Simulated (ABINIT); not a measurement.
The system is InAs, space group F-43m.

```
In As
1.0
    -2.95979    0.00000    2.95979
     0.00000    2.95979    2.95979
    -2.95979    2.95979    0.00000
In As
1 1
Direct
  0.00000 0.00000 0.00000
  0.25000 0.25000 0.25000
```

Method: DFT LDA, scalar-relativistic, plane waves, HGH norm-conserving pseudopotentials (ABINIT 10.8.3). Run with cutoff 20 Ha, 12×12×12 k-mesh, nonlocal form Legendre, Gaussian occupations, smearing width 0.01 Ha, acoustic sum rule “1”, chneut 1.

No LO-TO term; unit eigenvectors of the mass-weighted matrix, from anaddb's displacements.

The database entry behind the starting cell differs from later determinations by our own check (about 0.4 % short), so it need not match the best structure at ambient conditions.

Predict the vibrational modes at Γ.

2 atoms give 6 modes, of which three are translations at zero and 3 are optical. In the optical mode the centre of mass rests, so As takes the share M(In)/(M(As) + M(In)) = 61 % of the kinetic energy. The highest mode in this list at Γ, 219.6 cm⁻¹, has its largest share on As (61 % of the kinetic energy).

The modes at Γ (shares of kinetic energy by element, %):

| mode | frequency (cm⁻¹) | symmetry | In % | As % |
| --- | --- | --- | --- | --- |
| 1 | 0.0 | acoustic | 61 | 39 |
| 2 | 0.0 | acoustic | 61 | 39 |
| 3 | 0.0 | acoustic | 61 | 39 |
| 4 | 219.6 | T2 | 39 | 61 |
| 5 | 219.6 | T2 | 39 | 61 |
| 6 | 219.6 | T2 | 39 | 61 |

Displacements in mode 5 (219.6 cm⁻¹), the largest set to 1:
```
In1  0.00 -0.65  0.00
As2  0.00  1.00  0.00
```

Wall times in the study that this comes from, which may hold more runs than are used here (ABINIT, LDA, InAs, 2 atoms, k-mesh 12×12×12, cutoff 20 Ha), on shared hosts:

| run | hardware | wall time |
| --- | --- | --- |
| single point | 4 MPI ranks of Arm Neoverse V1 | 7.2 s |
| zone-centre linear response | 4 MPI ranks of Arm Neoverse V1 | 64 s |
| zone-centre analysis | 1 thread of Arm Neoverse V1 | 0.5 s |

Each time is that of one step. Some steps read the files of earlier runs, which need not all be listed here.

[Host names and launcher messages were left out of these logs when they were recorded.]

[Logs are printed without paths, hosts, clocks, repeated set-up lines and the standing remarks that a program may print on its own settings, such as how far it seeks lower states.]

[Hosts, paths, dates, database ids (printed as entryN), source tags and the programs' standing remarks are cut or masked in the printed files.]
